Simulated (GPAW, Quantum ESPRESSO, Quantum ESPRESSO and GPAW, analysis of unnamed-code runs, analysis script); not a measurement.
# V_Mg in MgH2 (P4_2/mnm): one cell, two programs (Quantum ESPRESSO and GPAW)

Aim: the levels of V_Mg in MgH2 (P4_2/mnm) from two independent programs, on the same model: a cell of 72 host atoms with 1 Mg taken out. One script applies the same correction to both.

Program: Quantum ESPRESSO and GPAW. Level of theory: two programs on one cell. Results are calculated unless marked as measured.

## (1) The structure

The cell holds 71 atoms: 23 Mg and 48 H. Its edges and angles: a = 8.950 Å, b = 8.950 Å, c = 9.023 Å, α = 90.0°, β = 90.0°, γ = 90.0°. It derives from MgH2 (space group P4_2/mnm). Nearest the centre at fractional (0.500, 0.500, 0.667): H15 at 1.93 Å, H70 at 1.93 Å, H48 at 1.95 Å, H28 at 1.95 Å, H54 at 1.95 Å, H34 at 1.95 Å, Mg62 at 3.01 Å, Mg56 at 3.01 Å.

Coordinates:

```xyz
71
Lattice="8.9503 0.0000 0.0000 0.0000 8.9503 0.0000 0.0000 0.0000 9.0228" Properties=species:S:1:pos:R:3 pbc="T T T"
Mg    2.2376    2.2376    1.5038
Mg    0.0000    0.0000    0.0000
H     3.1127    3.1127    0.0000
H     3.6000    0.8752    1.5038
H     1.3624    1.3624    0.0000
H     0.8752    3.6000    1.5038
Mg    2.2376    2.2376    4.5114
Mg    0.0000    0.0000    3.0076
H     3.1127    3.1127    3.0076
H     3.6000    0.8752    4.5114
H     1.3624    1.3624    3.0076
H     0.8752    3.6000    4.5114
Mg    2.2376    2.2376    7.5190
Mg    0.0000    0.0000    6.0152
H     3.1127    3.1127    6.0152
H     3.6000    0.8752    7.5190
H     1.3624    1.3624    6.0152
H     0.8752    3.6000    7.5190
Mg    2.2376    6.7128    1.5038
Mg    0.0000    4.4752    0.0000
H     3.1127    7.5879    0.0000
H     3.6000    5.3503    1.5038
H     1.3624    5.8376    0.0000
H     0.8752    8.0752    1.5038
Mg    2.2376    6.7128    4.5114
Mg    0.0000    4.4752    3.0076
H     3.1127    7.5879    3.0076
H     3.6000    5.3503    4.5114
H     1.3624    5.8376    3.0076
H     0.8752    8.0752    4.5114
Mg    2.2376    6.7128    7.5190
Mg    0.0000    4.4752    6.0152
H     3.1127    7.5879    6.0152
H     3.6000    5.3503    7.5190
H     1.3624    5.8376    6.0152
H     0.8752    8.0752    7.5190
Mg    6.7128    2.2376    1.5038
Mg    4.4752    0.0000    0.0000
H     7.5879    3.1127    0.0000
H     8.0752    0.8752    1.5038
H     5.8376    1.3624    0.0000
H     5.3503    3.6000    1.5038
Mg    6.7128    2.2376    4.5114
Mg    4.4752    0.0000    3.0076
H     7.5879    3.1127    3.0076
H     8.0752    0.8752    4.5114
H     5.8376    1.3624    3.0076
H     5.3503    3.6000    4.5114
Mg    6.7128    2.2376    7.5190
Mg    4.4752    0.0000    6.0152
H     7.5879    3.1127    6.0152
H     8.0752    0.8752    7.5190
H     5.8376    1.3624    6.0152
H     5.3503    3.6000    7.5190
Mg    6.7128    6.7128    1.5038
Mg    4.4752    4.4752    0.0000
H     7.5879    7.5879    0.0000
H     8.0752    5.3503    1.5038
H     5.8376    5.8376    0.0000
H     5.3503    8.0752    1.5038
Mg    6.7128    6.7128    4.5114
Mg    4.4752    4.4752    3.0076
H     7.5879    7.5879    3.0076
H     8.0752    5.3503    4.5114
H     5.8376    5.8376    3.0076
H     5.3503    8.0752    4.5114
Mg    6.7128    6.7128    7.5190
H     7.5879    7.5879    6.0152
H     8.0752    5.3503    7.5190
H     5.8376    5.8376    6.0152
H     5.3503    8.0752    7.5190
```

The host's dielectric constants go in as inputs: (4.17, 4.17, 4.22) along x, y and z for the electrons alone, (12.03, 12.03, 8.56) along x, y and z with the ions, from a response run on this crystal (DFPT, PBEsol, ph.x of Quantum ESPRESSO) at that run's own cell.

The cell's shortest repeat is 9.0 Å.

## (2) Quantum ESPRESSO: the charge states

Each charge needs its own total energy at its own relaxed structure. The first state starts from small random displacements of the atoms near the defect, and the others from the structure of a charge already relaxed. A uniform background keeps charged cells neutral.

Method: Quantum ESPRESSO plane-wave DFT, PBEsol, GBRV 1.5 PBEsol potentials. One state in full; the table below says how the others differ.

Input file pw.in:

```
&CONTROL
  calculation = 'relax'
  prefix = 'pwscf'
  outdir = './tmp'
  pseudo_dir = './pseudo'
  tprnfor = .true.
  disk_io = 'low'
  nstep = 70
  forc_conv_thr = 0.00078
  etot_conv_thr = 0.0001
/
&SYSTEM
  ibrav = 0
  nat = 71
  ntyp = 2
  ecutwfc = 40
  ecutrho = 324
  nbnd = 144
  occupations = 'fixed'
  tot_charge = -2
  nosym = .true.
/
&ELECTRONS
  conv_thr = 7d-08
  electron_maxstep = 100
  mixing_beta = 0.5
/
&IONS
  ion_dynamics = 'bfgs'
/
ATOMIC_SPECIES
Mg    24.3050 mg_pbesol_v1.4.uspp.F.UPF
H      1.0080 h_pbesol_v1.4.uspp.F.UPF
CELL_PARAMETERS angstrom
   8.9503421992    0.0000000000    0.0000000000
   0.0000000000    8.9503421992    0.0000000000
   0.0000000000    0.0000000000    9.0228203409
ATOMIC_POSITIONS crystal
Mg     0.2500000000    0.2500000000    0.1666666667
Mg     0.0000000000    0.0000000000    0.0000000000
[... 12 atom lines left out ...]
H      0.3461339947    0.3493920739    0.6616183869
[... 12 atom lines left out ...]
H      0.4043850393    0.6025218875    0.5019918313
[... 4 atom lines left out ...]
H      0.3502788653    0.8455406143    0.6710971265
H      0.4058093163    0.5938412397    0.8349987918
H      0.1477370760    0.6489024233    0.6669742520
[... 12 atom lines left out ...]
H      0.5947284490    0.4046009721    0.4960033947
[... 2 atom lines left out ...]
H      0.8442418094    0.3454425739    0.6630583436
[... 1 atom line left out ...]
H      0.6577681944    0.1517532296    0.6671243309
H      0.5986124498    0.4017348698    0.8387916646
[... 1 atom line left out ...]
Mg     0.5052310132    0.4993928409    0.0018492900
[... 5 atom lines left out ...]
Mg     0.4944823995    0.4999649173    0.3324671467
[... 7 atom lines left out ...]
H      0.6553524253    0.6522761229    0.6712550791
H      0.5977794516    0.9022205484    0.8333333333
K_POINTS crystal
1
0.25 0.25 0.25 1.0
```

Input file pp_potential.in:

```
&INPUTPP
  prefix = 'pwscf'
  outdir = './tmp'
  filplot = 'potential.dat'
  plot_num = 11
/
&PLOT
  nfile = 1
  filepp(1) = 'potential.dat'
  iflag = 3
  output_format = 6
  fileout = 'potential.cube'
/
```

Run with:

```sh
$ OMP_NUM_THREADS=1 mpirun -n 4 pw.x -in pw.in > pw.out
$ OMP_NUM_THREADS=1 mpirun -n 4 pp.x -in pp_potential.in > pp_potential.out
```

Output:

```text
[shortened: banners, details of potentials and solvers, and blank lines are left out]
     bravais-lattice index     =            0
     lattice parameter (alat)  =      16.9137  a.u.
     unit-cell volume          =    4877.7349 (a.u.)^3
     number of atoms/cell      =           71
     number of atomic types    =            2
     number of electrons       =       280.00
     number of Kohn-Sham states=          144
     kinetic-energy cutoff     =      40.0000  Ry
     charge density cutoff     =     324.0000  Ry
     scf convergence threshold =      7.0E-08
     mixing beta               =       0.5000
     number of iterations used =            8  plain     mixing
     energy convergence thresh.=      1.0E-04
     force convergence thresh. =      7.8E-04
     Exchange-correlation= SLA  PW   PSX  PSC
                           (   1   4  10   8   0   0   0)
     nstep                     =           70
     crystal axes: (cart. coord. in units of alat)
               a(1) = (   1.000000   0.000000   0.000000 )
[...]
new trust radius        =       0.0504228837 bohr
[...]
ATOMIC_POSITIONS (crystal)
Mg               0.2502692649        0.2503740503        0.1666459325
[...]
Self-consistent Calculation
[...]
k = 0.2500 0.2500 0.2480 ( 20853 PWs)   bands (ev):
   -72.0019 -72.0011 -71.9749 -71.9729 -71.9726 -71.9711 -71.9402 -71.9383
[...]
highest occupied, lowest unoccupied level (ev):     1.8036    5.2597
!    total energy              =   -2933.12506525 Ry
[...]
convergence has been achieved in   6 iterations
     Forces acting on atoms (cartesian axes, Ry/au):
     atom    1 type  1   force =     0.00035469    0.00050378    0.00035386
[...]
Total force =     0.003496     Total SCF correction =     0.000018
[...]
bfgs converged in  22 scf cycles and  21 bfgs steps
[...]
End of BFGS Geometry Optimization
     Final energy             =   -2933.1250652503 Ry
[...]
ATOMIC_POSITIONS (crystal)
Mg               0.2481462089        0.2483362470        0.1669620941
[...]
JOB DONE.
```

Elapsed: 12 min, on 4 MPI ranks of Arm Neoverse V1, shared host; peak memory 2.5 GiB.

The runs, on 4 MPI ranks of Arm Neoverse V1, shared host:

```csv
charge,moment held (μB),k-points,occupations,outcome,force calls,largest force component (eV/Å),time
−2,no spin,"one point at (¼, ¼, ¼)",fixed,converged,22,0.019,12 min
−1,1,"one point at (¼, ¼, ¼)",fixed,converged,18,0.020,23 min
+1,1,"one point at (¼, ¼, ¼)",fixed,not converged,-,-,11 min
```

## (3) GPAW: the charge states

Each charge needs its own total energy at its own relaxed structure. GPAW starts from the structures that Quantum ESPRESSO relaxed in the same cell. A uniform background keeps charged cells neutral.

Method: GPAW plane-wave PAW DFT, PBEsol. One state in full; the table below says how the others differ.

Input file run.py:

```python
import numpy as np
from ase.io import read, write
from ase.parallel import parprint, world
from gpaw import GPAW, PW
from gpaw import setup_paths
from ase.optimize import BFGS

setup_paths.insert(0, '.')
atoms = read('structure.xyz')
calc = GPAW(mode=PW(550),
            xc='PBEsol',
            kpts=[[0.25, 0.25, 0.25]],
            charge=-2,
            occupations={'name': 'fermi-dirac', 'width': 0.001},
            nbands=148,
            convergence={'density': 1e-05, 'forces': 0.001},
            maxiter=150,
            symmetry='off',
            txt='gpaw.txt')
atoms.calc = calc
opt = BFGS(atoms, trajectory='relax.traj', logfile='-')
done = opt.run(fmax=0.02, steps=80)
parprint('Converged:', done)
energy = atoms.get_potential_energy()
forces = atoms.get_forces()
parprint(f'Energy: {energy:.6f} eV, largest force {np.linalg.norm(forces, axis=1).max():.4f} eV/A')
calc.write('gs.gpw')
write('final.xyz', atoms)
for s in range(calc.get_number_of_spins()):
    parprint('Levels (eV), spin', s, calc.get_eigenvalues(kpt=0, spin=s)[-16:].round(3))
field = calc.get_electrostatic_potential()
if world.rank == 0:
    np.save('potential.npy', field)
field = calc.get_pseudo_density()
if world.rank == 0:
    np.save('density.npy', field)
```

Input file structure.xyz:

```xyz
71
Lattice="8.950342199237694 0.0 0.0 0.0 8.950342199237692 0.0 0.0 0.0 9.022820340952702" Properties=species:S:1:pos:R:3 pbc="T T T"
Mg       2.22099349       2.22269439       1.50646898
Mg      -0.00056765      -0.00092530      -0.00383178
[... 4 atom lines left out ...]
Mg       2.29652484       2.29929807       4.55127016
[... 5 atom lines left out ...]
Mg       2.30395982       2.30379230       7.48452115
[... 1 atom line left out ...]
H        3.09557672       3.10200862       6.01700829
[... 12 atom lines left out ...]
H        3.54513678       5.42271107       4.35896558
[... 5 atom lines left out ...]
H        3.53221395       5.41472681       7.68148948
[... 13 atom lines left out ...]
H        5.41327352       3.53473100       4.35867935
[... 5 atom lines left out ...]
H        5.40683099       3.52982299       7.68005641
[... 1 atom line left out ...]
Mg       4.47100646       4.47595662      -0.07728007
[... 4 atom lines left out ...]
Mg       6.64357797       6.64562270       4.55235276
Mg       4.47577591       4.47185513       3.09305549
[... 4 atom lines left out ...]
Mg       6.64695228       6.64747925       7.48577070
[... 2 atom lines left out ...]
H        5.84991171       5.84743832       6.01978716
H        5.34768189       8.08859568       7.53528069
```

Run with:

```sh
$ gpaw-setup -f PBEsol H Mg
$ OMP_NUM_THREADS=1 mpirun -n 4 gpaw python run.py > stdout
```

Output:

```text
[shortened: banners, details of potentials and solvers, and blank lines are left out]
Input parameters:
  mode=PW(ecut=550.0),
  charge=-2,
  convergence={'density': 1e-05, 'forces': 0.001},
  kpts=KPoints(kpts=array([[0.25, 0.25, 0.25]])),
  maxiter=150,
  nbands=148,
  occupations=Occupations(name='fermi-dirac', width=0.001),
  symmetry=Symmetry(point_group=False, time_reversal=False),
  xc=XC(name='PBEsol')
      .---------------------Mg
     /|                 H   |
    / | H          H        |
   /  |   Mg  Mg     Mg     |
  /  H|      H          H   Mg
 *   H| H       H  H        |
 |    | MgH        MgH   Mg |
 |    |   Hg         Hg     Mg
 |   H|      H  H       H   |
 |   H|HMg  Mg  H  Mg       |
 |    | H Hg  Mg   H Hg  Mg |
 |    .---H--H---Mg---H-H---.
 |   H      Mg  H          /
 |  /  HMg         Mg    Mg
 | /      H          HH  /
 |/             H       /
Atoms  # Å, Bohr magnetons
[...]
Fermi level: 1.631
[...]
| band index |      eig [eV] | occ [0-2] |
|          0 |       -73.535 |     2.000 |
[...]
Gap: 3.455 eV
[...]
Forces  # eV/Ang
|        x |        y |        z |
|  0.00812 |  0.01194 |  0.00908 |  # Mg   0
[...]
SCF iterations
|iter     | |      energy | eigst |  dens |force |
[...]
Converged in 8 steps
[...]
Energy contributions relative to reference atoms: (reference = -125654.494437)
Energy contributions:
  Kinetic:         166.706808
  Coulomb:        -135.827049
  Zero:             -1.107290
  External:          0.000000
  Xc:             -241.296991
  Entropy:          -0.000000
[...]
Free energy:    -211.524522
  Extrapolated:   -211.524522
[...]
Fermi level: 1.631
[...]
| band index |      eig [eV] | occ [0-2] |
|          0 |       -73.535 |     2.000 |
[...]
Gap: 3.451 eV
[...]
Forces  # eV/Ang
|        x |        y |        z |
|  0.00184 |  0.00005 | -0.00401 |  # Mg   0
[key lines of the parts left out:]
dipole moment: (68.004841, 16.707210, -26.634077)  # |e|*Ang
```

Hardware: 4 MPI ranks.

The runs, on 4 MPI ranks of Arm Neoverse V1, shared host:

```csv
charge,moment held (μB),k-points,occupations,outcome,force calls,largest force component (eV/Å)
−2,no spin,"one point at (¼, ¼, ¼)",0.001 eV wide,converged,3,0.017
−1,1,"one point at (¼, ¼, ¼)",0.001 eV wide,converged,3,0.0084
+1,1,"one point at (¼, ¼, ¼)",0.001 eV wide,not converged,-,-
```

## (4) Corrections

A charged cell interacts with its periodic copies and the background. The energy of a point charge, screened by the host's static dielectric constant, removes the leading part. The potential at far atoms (Gaussian weight of 0.7 Å), less the host's and less the model's, gives a shift, which enters times the charge. Each program has its own host run, band edges and elemental references.

Quantum ESPRESSO, by state, in eV:

```csv
charge,moment (μB),"energy over the host, electrons at the valence top",point-charge term,shift at far sites,its spread,correction
−2,0,1708.76,0.838,-0.188,0.123,1.215
−1,1,1708.71,0.210,-0.227,0.122,0.437
```

GPAW, by state, in eV:

```csv
charge,moment (μB),"energy over the host, electrons at the valence top",point-charge term,shift at far sites,its spread,correction
−2,0,8.413,0.838,-0.134,0.120,1.106
−1,1,8.297,0.210,-0.169,0.120,0.379
```

## (5) Side by side

Gap and levels in eV, each from its own valence top; in brackets without the correction:

```csv
program,gap,(−1/−2)
Quantum ESPRESSO,3.521,0.829 (0.051)
GPAW,3.523,0.843 (0.116)
```

Formation energies in eV, Fermi level at the valence top, the exchanged atoms taken from or given to their elements:

```csv
charge,Quantum ESPRESSO,GPAW,difference
−1,6.848,6.841,-0.007
−2,7.677,7.684,0.007
```

## (6) Results

* difference in the gap: 0.002 eV
* largest difference in a level: 0.014 eV
* largest difference in a formation energy: 0.007 eV

**Reading.** The corrected levels differ by at most 0.014 eV, the gaps by 0.002 eV and the formation energies by 0.007 eV. Quantum ESPRESSO gives (−1/−2) at 0.83 eV from the valence top, in doubt (see the remarks), in a gap of 3.52 eV (charges −2 to −1 were run). GPAW gives (−1/−2) at 0.84 eV from the valence top, in doubt (see the remarks), in a gap of 3.52 eV (charges −2 to −1 were run). From the first structures the second relaxations gained under 0.001 eV. Uncorrected, the levels differ by up to 0.07 eV, since the programs set the zero of the potential differently; the shift at far sites takes that out. The remarks that follow take the numbers of Quantum ESPRESSO. (−1/−2) stands at 0.83 eV corrected and at 0.05 eV uncorrected; the second value is within 0.25 eV of a band edge or past it. The correction assumes a bound carrier. Runs at charge 0 and +1 gave no result, so steps to that charge are missing. The potential shift scatters over the far sites; times the charge that is up to 0.25 eV, a measure of how far the corrections hold. Under H-rich conditions the lowest formation energy of the charges run is negative for Fermi levels from 3.51 to 3.52 eV. Where the chemical potentials rest on the H2 molecule, as in the limit rich in that element, it is taken at 0 K, with no correction of the binding and no zero-point energy. Core time for the states listed: 3.1 h with Quantum ESPRESSO, the first from displaced ideal sites and the others chained to it, on shared hosts. Agreement tests the programs, not the model: both share the functional, the cell, the sampling and the correction. Limits: one k-point off the zone centre stands for the whole zone; periodic copies of the defect are only 9.0 Å apart; PBEsol makes the gap too small and tends to spread out bound carriers.

[Logs are printed without paths, hosts, clocks, repeated set-up lines and the standing remarks that a program may print on its own settings, such as how far it seeks lower states.]

[Hosts, paths, dates, database ids (printed as entryN), source tags and the programs' standing remarks are cut or masked in the printed files.]

[Where a table of states has a column of steps, it counts the stored structures, which are thinned; the runs took as many ionic steps or more.]

[For some hosts the program warned that the k-mesh of the response run may be too coarse for force constants and the static dielectric constant; such warnings are not shown here.]

[This study's Quantum ESPRESSO runs used version 7.5.]
